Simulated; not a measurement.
# Fe_Mg (+1) in a 54-atom cell of MgO (Fm-3m), part 2 of 2

Wanted: the geometry of Fe_Mg at charge +1 in MgO (Fm-3m), and the states that it brings. We take a cell of 54 host atoms with 1 Mg taken out and 1 Fe put in.

Plane-wave PAW DFT, r2SCAN; relaxation and single points of a defect supercell at fixed charge in a uniform background.

So far: Starting point; Relaxation, r2SCAN.

In doubt: on Fe and Co compounds r2SCAN can change the orbital order between nearby geometries, unless the shell is half filled (step 3), which bears on forces and vibrations.

## (3) Single point on the relaxed structure

Level of this step: plane-wave PAW DFT, r2SCAN; single point of a charged defect supercell on the structure relaxed with r2SCAN; PAW set soft_1.

The relaxed structure is kept and the sampling changed to a 2×2×2 shifted mesh. This run also reports how far each state near the gap is spread, and the spin density at the nuclei.

The sampling is now a 2×2×2 shifted mesh.

The input, qp1_M5.point/input.yaml:

```yaml
crystal:
  checkpoint: "../qp1_M5.relax.run"
  host: checkpoint
total_charge: 1
basis:
  ecutwfc: 500
  xc_grid: 2
hamiltonian:
  xc: r2scan
  pseudopotentials: { kind: paw, paw: { folder: soft_1 } }
kpoints:
  mp_grid: { grid: [2, 2, 2], shift: [0.5, 0.5, 0.5] }
magnetization:
  spin_polarized: true
  initial_magnetization: 5
  spin_locking: { lock_magnetization: hard }
scf:
  occupations: { method: fermi_dirac, width: 0.01 }
  max_iter: 100
output:
  forces: true
  eigenvalues: true
  charged_corrections:
    epsilon: 3.24
    static_epsilon: 10.37
    defect_position: [0.666667, 0.666667, 0.333333]
  eigenstates: { localisation: true }
  populations: true
  efg: {}
  band_densities: [{ bands: [v1, v1] }, { bands: [c1, c1] }]
  write_density: true
  write_potential: true
  volumetric_format: npy
checkpoint:
  read: "../qp1_M5.relax.run"
  write: "../qp1_M5.point.run"
  compress: false
  write_wavefunctions: false
  write_every: 100000
```

Run with:

```
dft run input.yaml --threads 8 --pin off --max-ram 15073MiB --backend cpu --events-out ev --progress --plain --runs-dir out
```

Numbers of over 12 decimals in the logs are rounded to 6 here.

Log:

```text
[...]
crystal.checkpoint: the structure is that of <dir>, a `relax` run, at its step 4: its result, under r2scan at a charge of 1 e; 54 atoms read, 1 with a starting moment; crystal.structure_sha256 for this input is
[...]
Crystal: 54 atoms, lattice volume = 502.776 Å³
Basis set: ecut = 500 eV, 12675 PW (Γ), exchange–correlation on 144×144×144 points (8 copies of the dense FFT grid, shifted against one another)
Bands: 275, of which v1, the nominal top of the filled ones, is band 219 counted from 1 (218 counted from 0)
Symmetry: 1 space group operations
[...]
k-points: 4 of 8 (time reversal used)
[...]
Stability of the state it starts from, as read at its close in the collinear treatment: not read, because the mixer in use, unlike msr1, does not test its closes by its own steps (another_mixer); its run was given moments
Starting moments: Σ|m| = 5 μB on 1 of 54 sites; this step starts from the density that it was given
[...]
SCF iter   8: F=-70021.167092 eV  HF=-70021.167092 eV  |F-HF|=1.82e-8  |Δ(HF+E_count)|=   3.88e-7  Δρ=2.77e-6 (↑2.17e-6 ↓2.77e-6)  dr2=8.90e-8  dr2_τ=1.84e-9  dr2_m=6.91e-9  M=5.000 μB ∫|m|=5.122 μB  ethr=2.29e-11  ⟨swp⟩=8.5  Hψ=14517  notcnv=0
SCF 1 converged in 8 iterations: F = -70021.167092 eV  dr2 = 8.90e-8
[...]
this state was not tested for a lower state beside it, because the mixer in use, unlike msr1, does not test its closes by its own steps (another_mixer; see scf.mixing.algorithm and scf.lower_state_search)
SCF converged after 8 iterations
Magnetization: 5.0000 μB (221.0000 up, 216.0000 down)
Absolute magnetization: 5.1213 μB (∫|ρ↑−ρ↓|, with the PAW one-centre terms)
[...]
Per-site moments (μB) at R_I (Å): [(0.00161768, 0.860685), (0.00321265, 0.862495), (-2.8635252201898538e-5, 0.868114), [... 51 left out ...]
Free energy (F): -70021.167092 eV
[...]
Internal energy: -70021.167092 eV  (E = F + TS)
E sigma→0 (E₀):  -70021.167092 eV
Fermi energy:    9.347326 (↑ 11.112203, ↓ 9.105295) eV
[...]
--- Forces (eV/Å), atoms counted from 1 ---
  atom   1  Mg     0.00086907    -0.00465423    -0.00701611
  atom   2  O      0.00482607     0.00261820    -0.00079972
  [... 25 atoms left out ...]
  atom  28  O      0.00253198     0.00223235    -0.01767367
  [... 3 atoms left out ...]
  atom  32  O      0.00033921    -0.01132205    -0.00420950
  atom  33  Mg     0.00087331    -0.00053194    -0.00084438
  atom  34  O      0.01575172     0.00386664     0.00572303
  [... 9 atoms left out ...]
  atom  44  O     -0.01085070     0.00427145    -0.00524136
  atom  45  Mg     0.00551412     0.00209595    -0.00444762
  atom  46  O      0.00072342     0.01987097    -0.00578134
  [... 2 atoms left out ...]
  atom  49  Mg    -0.00053249    -0.00606248     0.00080834
  atom  50  O      0.00158337     0.00010276     0.00927186
  atom  51  Fe    -0.00093644    -0.00858363     0.00643529
  [... 3 atoms left out ...]
  max |Σ_I F_I| component: 1.88e-2 eV/Å
--- PAW observables at the nuclei: V_zz in 10²¹ V/m², potentials from the cell's mean, atoms counted from 1 ---
  [... 54 lines on atoms farther from the defect left out ...]
  atom  28  O  V_zz =    +2.558813   η = 0.0037   by run symmetry: allowed
            electrostatic potential = -623.964075 V   contact ρ = 2154.104105 e/Å³   contact ρ_s (e/Å³): all electrons +0.640824, valence +0.842218
  [... 6 lines on atoms farther from the defect left out ...]
  atom  32  O  V_zz =    +2.560608   η = 0.0025   by run symmetry: allowed
[...]
atom  33  Mg V_zz =    -0.269662   η = 0.2716   by run symmetry: allowed
[...]
atom  34  O  V_zz =    +2.562416   η = 0.0017   by run symmetry: allowed
[...]
atom  44  O  V_zz =    +2.558505   η = 0.0007   by run symmetry: allowed
[...]
atom  45  Mg V_zz =    -0.274036   η = 0.2727   by run symmetry: allowed
[...]
atom  46  O  V_zz =    +2.559832   η = 0.0029   by run symmetry: allowed
[...]
atom  49  Mg V_zz =    -0.265028   η = 0.2774   by run symmetry: allowed
[...]
atom  50  O  V_zz =    +2.560073   η = 0.0025   by run symmetry: allowed
[...]
atom  51  Fe V_zz =    +0.020267   η = 0.9125   by run symmetry: allowed
[...]
--- Charged-cell corrections in eV (Makov–Payne, q = +1.000 e, ε = 3.240 of the electrons, 10.370 with the ions) ---
[...]
E_corr1          = +0.807157  (monopole, q²α_M/2εL)
  F Makov-Payne    = n/a  (the rows are of the electrons' constant alone; dft place-levels tells what screens the charge)
[...]
--- Band table (eV; the first three rows and the last of 8) ---
[...]
[... further k-points left out ...]
--- Löwdin populations: 54 sites ---
  site symbol       q [e]    m [muB]
     0     Mg      8.4326     0.0014
     1      O      7.4193     0.0031
  [... 25 atoms left out ...]
    27      O      7.3155     0.1450
  [... 3 atoms left out ...]
    31      O      7.3162     0.1440
    32     Mg      8.4319    -0.0001
    33      O      7.3158     0.1447
  [... 9 atoms left out ...]
    43      O      7.3161     0.1443
    44     Mg      8.4319    -0.0001
    45      O      7.3153     0.1453
  [... 2 atoms left out ...]
    48     Mg      8.4319    -0.0001
    49      O      7.3162     0.1441
    50     Fe     14.3894     4.0733
  [... 3 atoms left out ...]
  spilling = 0.008359 (of n_electrons = 437.000000)
--- Band densities, each state counted as filled ---
  window                                       electrons  max residual (eV)  cut levels
  bands: [v1, v1]                    1.000000 + 1.000000             3.8e-5           2
  bands: [c1, c1]                    1.000000 + 1.000000             2.8e-5           0
```

It took 2.1 min on 8 threads of Arm Neoverse N1, shared host; peak memory 6.5 GiB.

Reading the cycles: dr2 is the Hartree energy of the density residual (eV), the measure of convergence; HF is the Harris–Foulkes estimate of the energy, which meets the free energy F at convergence.

Under r2SCAN at a 2×2×2 shifted mesh the largest force component on this structure is 0.02 eV/Å.

From eigenstates.tsv, first k-point; energies on the run's zero. The participation number counts the atoms that a state is spread over, of 54; bands count from 0.

| spin | band | energy (eV) | occupation | participation | largest share on | share |
| --- | --- | --- | --- | --- | --- | --- |
| down | 210 | 7.366 | 1.00 | 21.3 | O40 | 0.06 |
| down | 211 | 7.431 | 1.00 | 28.4 | O6 | 0.05 |
| down | 212 | 7.521 | 1.00 | 27.5 | O52 | 0.05 |
| down | 213 | 7.521 | 1.00 | 27.5 | O2 | 0.06 |
| down | 214 | 7.823 | 1.00 | 28.9 | O36 | 0.04 |
| down | 215 | 7.823 | 1.00 | 28.8 | O2 | 0.04 |
| down | 216 | 10.397 | 0.00 | 1.4 | Fe51 | 0.84 |
| down | 217 | 10.402 | 0.00 | 1.4 | Fe51 | 0.84 |
| down | 218 | 10.402 | 0.00 | 1.4 | Fe51 | 0.84 |
| down | 219 | 11.828 | 0.00 | 1.9 | Fe51 | 0.72 |
| down | 220 | 11.830 | 0.00 | 1.9 | Fe51 | 0.72 |
| up | 215 | 7.511 | 1.00 | 25.4 | O12 | 0.06 |
| up | 216 | 7.511 | 1.00 | 25.4 | O24 | 0.06 |
| up | 217 | 7.789 | 1.00 | 27.1 | O6 | 0.05 |
| up | 218 | 7.789 | 1.00 | 27.1 | O6 | 0.05 |
| up | 219 | 8.292 | 1.00 | 6.1 | Fe51 | 0.30 |
| up | 220 | 8.294 | 1.00 | 6.1 | Fe51 | 0.30 |
| up | 221 | 13.911 | 0.00 | 53.1 | Fe51 | 0.03 |
| up | 222 | 15.856 | 0.00 | 52.2 | Fe51 | 0.03 |
| up | 223 | 16.589 | 0.00 | 49.0 | Fe51 | 0.04 |
| up | 224 | 16.620 | 0.00 | 48.9 | O34 | 0.03 |
| up | 225 | 16.620 | 0.00 | 48.9 | O28 | 0.03 |

Under r2SCAN at the first k-point of a 2×2×2 shifted mesh, the highest filled state is spin up, spread over 6 of 54 atoms, and the lowest empty one, 2.10 eV above it, is spin down, spread over 1 of 54 atoms.

Löwdin populations of the atoms near the centre, and their excess over far atoms of the same element, which can also hold differences between inequivalent host sites (the log counts sites from 0):

| atom | distance from the centre (Å) | electrons | excess |
| --- | --- | --- | --- |
| Fe51 | 0.01 | 14.389 | - |
| O32 | 2.05 | 7.316 | -0.104 |
| O28 | 2.05 | 7.316 | -0.104 |
| O44 | 2.06 | 7.316 | -0.104 |
| O34 | 2.06 | 7.316 | -0.104 |
| O46 | 2.06 | 7.315 | -0.104 |
| O50 | 2.06 | 7.316 | -0.104 |
| Mg33 | 2.99 | 8.432 | -0.002 |

The largest moments in the atoms' spheres: Fe51 3.95, O46 0.12, O28 0.12, O34 0.12, O44 0.12, O50 0.12 μB.

Isotropic hyperfine couplings from the contact spin densities (Fermi contact term with core polarisation, no dipolar part), the largest:

| atom | isotope | distance from the centre (Å) | contact spin density (e/Å³) | A (MHz) |
| --- | --- | --- | --- | --- |
| Fe51 | 57Fe | 0.01 | -3.48 | -14.9 |
| O28 | 17O | 2.05 | 0.641 | -11.5 |
| O46 | 17O | 2.06 | 0.641 | -11.5 |
| O34 | 17O | 2.06 | 0.640 | -11.5 |
| O44 | 17O | 2.06 | 0.639 | -11.5 |
| O32 | 17O | 2.05 | 0.638 | -11.5 |
| O50 | 17O | 2.06 | 0.638 | -11.5 |
| Mg1 | 25Mg | 4.23 | 0.0493 | -0.4 |
| Mg7 | 25Mg | 4.22 | 0.0493 | -0.4 |
| Mg11 | 25Mg | 4.23 | 0.0492 | -0.4 |

Spin density in the ac plane at fractional y = 0.667, through the centre, with atoms of Mg and Fe within 0.45 Å of it.

Ten even steps from '_' (0.0 e/Å³) to '@' (7.5 e/Å³), each cell a mean:
```
__________________________________________________
__________________________________________________
__________________________________________________
__________________________________________________
__________________________________________________
__________________________________________________
__________________________________________________
__________________________________________________
__________________________________________________
__________________________________________________
__________________________________________________
__________________________________________________
__________________________________________________
__________________________________________________
______________________________--==::______________
______________________________--@@%%::____________
______________________________..++##--____________
__________________________________::..____________
__________________________________________________
__________________________________________________
__________________________________________________
__________________________________________________
__________________________________________________
__________________________________________________
```
Columns run along a (8.9 Å), rows up along c (8.9 Å). Atoms in or near the plane, at fractional coordinates: Mg at (0.00, 0.00), Mg at (0.00, 0.33), Mg at (0.00, 0.67), Mg at (0.33, 0.00), Mg at (0.33, 0.33), Mg at (0.33, 0.67), Mg at (0.67, 0.00), Fe at (0.67, 0.33), Mg at (0.67, 0.67).

Valence density in the ac plane at fractional y = 0.667, through the centre, with atoms of Mg and Fe within 0.45 Å of it. It is the smooth field of the valence electrons, not physical close to the nuclei.

Ten steps, logarithmic in the rise over the least value, from '0' (0 e/Å³) to '9' (26 e/Å³), each cell a mean:
```
9830000588400003896100016
5520000035300000354000001
0000000000000000000000000
0000000000000000000000000
0000000000000000000000000
1000001320000002200000012
6200004774000016761000057
9710003898200006995000059
9730000588400003786100016
4420000034200000244000001
0000000000000000000000000
0000000000000000000000000
0000000000000001000000000
1000001210000024420000012
6300003774000137863000047
9710003898200027996100049
9830000588400015897300016
4520000045200001465300001
0000000000000000012100000
0000000000000000000000000
0000000000000000000000000
1000001210000002200000012
6200003774000016751000047
9710003898200007995000049
```
Columns run along a (8.9 Å), rows up along c (8.9 Å). Atoms in or near the plane, at fractional coordinates: Mg at (0.00, 0.00), Mg at (0.00, 0.33), Mg at (0.00, 0.67), Mg at (0.33, 0.00), Mg at (0.33, 0.33), Mg at (0.33, 0.67), Mg at (0.67, 0.00), Fe at (0.67, 0.33), Mg at (0.67, 0.67).

Electrostatic potential energy in the ac plane at fractional y = 0.667, through the centre, with atoms of Mg and Fe within 0.45 Å of it. With pseudopotentials it is smooth inside the atoms' cores, unlike the true potential.

Ten even steps from '_' (-76 eV) to '@' (12 eV), each cell a mean:
```
__..**@@@@@@%%++..__++%%@@@@@@**..__--%%@@@@@@%%--
++==##@@@@@@@@%%**==**%%@@@@@@@@##==++%%@@@@@@@@%%
@@%%%%@@@@@@@@@@@@%%%%@@@@@@@@@@@@%%%%@@@@@@@@@@@@
@@@@@@@@@@@@@@@@@@@@@@@@@@@@@@@@@@@@@@@@@@@@@@@@@@
@@@@@@@@@@@@@@@@@@@@@@@@@@@@@@@@@@@@@@@@@@@@@@@@@@
%%@@@@@@@@@@##**##@@@@@@@@@@%%####%%@@@@@@@@@@####
--##@@@@@@@@**::::**@@@@@@@@##--..==%%@@@@@@%%++..
__--%%@@@@@@**..__..##@@@@@@%%--____==%%@@@@%%++__
__..**@@@@@@%%++..__++%%@@@@@@##::__--%%@@@@@@%%--
++++##@@@@@@@@%%**++**%%@@@@@@@@##++++%%@@@@@@@@%%
@@%%@@@@@@@@@@@@@@%%@@@@@@@@@@@@@@@@%%@@@@@@@@@@@@
@@@@@@@@@@@@@@@@@@@@@@@@@@@@@@@@@@@@@@@@@@@@@@@@@@
@@@@@@@@@@@@@@@@@@@@@@@@@@@@@@%%@@@@@@@@@@@@@@@@@@
%%@@@@@@@@@@%%##%%@@@@@@@@@@##++**%%@@@@@@@@@@####
--##@@@@@@@@**::::**@@@@@@@@**----==##@@@@@@%%++::
__--##@@@@@@**..__..##@@@@@@##--::::==%%@@@@@@++__
__..**@@@@@@%%==____++%%@@@@%%++--::--**@@@@@@%%--
++++##@@@@@@@@%%**==**%%@@@@@@%%**====**@@@@@@@@%%
@@%%@@@@@@@@@@@@@@%%%%@@@@@@@@@@@@%%##%%@@@@@@@@@@
@@@@@@@@@@@@@@@@@@@@@@@@@@@@@@@@@@@@@@@@@@@@@@@@@@
@@@@@@@@@@@@@@@@@@@@@@@@@@@@@@@@@@@@@@@@@@@@@@@@@@
%%@@@@@@@@@@%%####@@@@@@@@@@%%####%%@@@@@@@@@@####
--##@@@@@@@@**::::**@@@@@@@@##--::++%%@@@@@@%%++::
__--%%@@@@@@**..__..##@@@@@@%%::____++@@@@@@@@++__
```
Columns run along a (8.9 Å; values clipped at the 3rd and 97th percentile), rows up along c (8.9 Å). Atoms in or near the plane, at fractional coordinates: Mg at (0.00, 0.00), Mg at (0.00, 0.33), Mg at (0.00, 0.67), Mg at (0.33, 0.00), Mg at (0.33, 0.33), Mg at (0.33, 0.67), Mg at (0.67, 0.00), Fe at (0.67, 0.33), Mg at (0.67, 0.67).

From the caveats of place-levels on the r2SCAN run of this state at a 2×2×2 shifted mesh, each cut to its opening words:

- charge +1 (5 μB): its alignment with the host at atomic sites is doubtful: the cell is too small to show whether the defect's potential has decayed: take a larger one
- charge +1 (5 μB): flagged: stability check not made

## (4) Outcome

| Quantity | Value |
| --- | --- |
| charge | +1 |
| total moment | 5.00 μB, locked in the input |
| energy gained in the first finished relaxation of this state as set up | 0.97 eV, from the randomly displaced start |
| largest displacement from the ideal sites | 0.05 Å |
| neighbours of Fe51 | O 2.06, O 2.06, O 2.06, O 2.06, O 2.06, O 2.06 Å |
| correction by place-levels, image charge and alignment (r2SCAN) | 0.44 eV |
| move of Fe51 off its site | 0.00 Å |
| highest filled state at the first k-point | spin up, spread over 6 of 54 atoms |
| lowest empty state at the first k-point | 2.10 eV above it, spin down, spread over 1 of 54 atoms |
| largest moment in an atom's sphere | 3.95 μB on Fe51 |
| largest contact hyperfine coupling | -14.9 MHz (57Fe, Fe51) |

What this shows: At charge +1 the cell relaxes by 0.97 eV from its start (a figure that depends in part on that start) in its first finished relaxation; after the last one (r2SCAN) atoms stand up to 0.05 Å from the ideal sites; at the first k-point the highest filled state is spread over 6 of 54 atoms and the lowest empty one lies 2.10 eV above it. place-levels (r2SCAN) holds charge +1 at 5 μB (lowest), 1 μB (0.88 eV over the lowest) and 3 μB (0.92 eV over the lowest), and puts (+2/+1) at -0.04 eV and (+1/0) at 2.52 eV above the valence top, with a gap of 5.68 eV. The energy fell by 0.967 eV from the randomly displaced start; against the sites as typed, O46 ends farthest off, by 0.05 Å, once the mean shift is taken out. Against a neutral run at the same places, place-levels reads the difference in charge as narrow (0.35 Å where it is widest against the cell, wide from 1.26 Å); the carrier so read can be that of either run. Limits: the images are only 8.9 Å apart; r2SCAN makes the gap too small and tends to spread out bound carriers.

[Logs are printed without paths, hosts, clocks, repeated set-up lines and the standing remarks that a program may print on its own settings, such as how far it seeks lower states.]

[Hosts, paths, dates, database ids (printed as entryN), source tags and the programs' standing remarks are cut or masked in the printed files.]

[A defect's name tells the site on which it was built; relaxed atoms can leave that site.]

[For some hosts the program warned that the k-mesh of the response run may be too coarse for force constants and the static dielectric constant; such warnings are not shown here.]
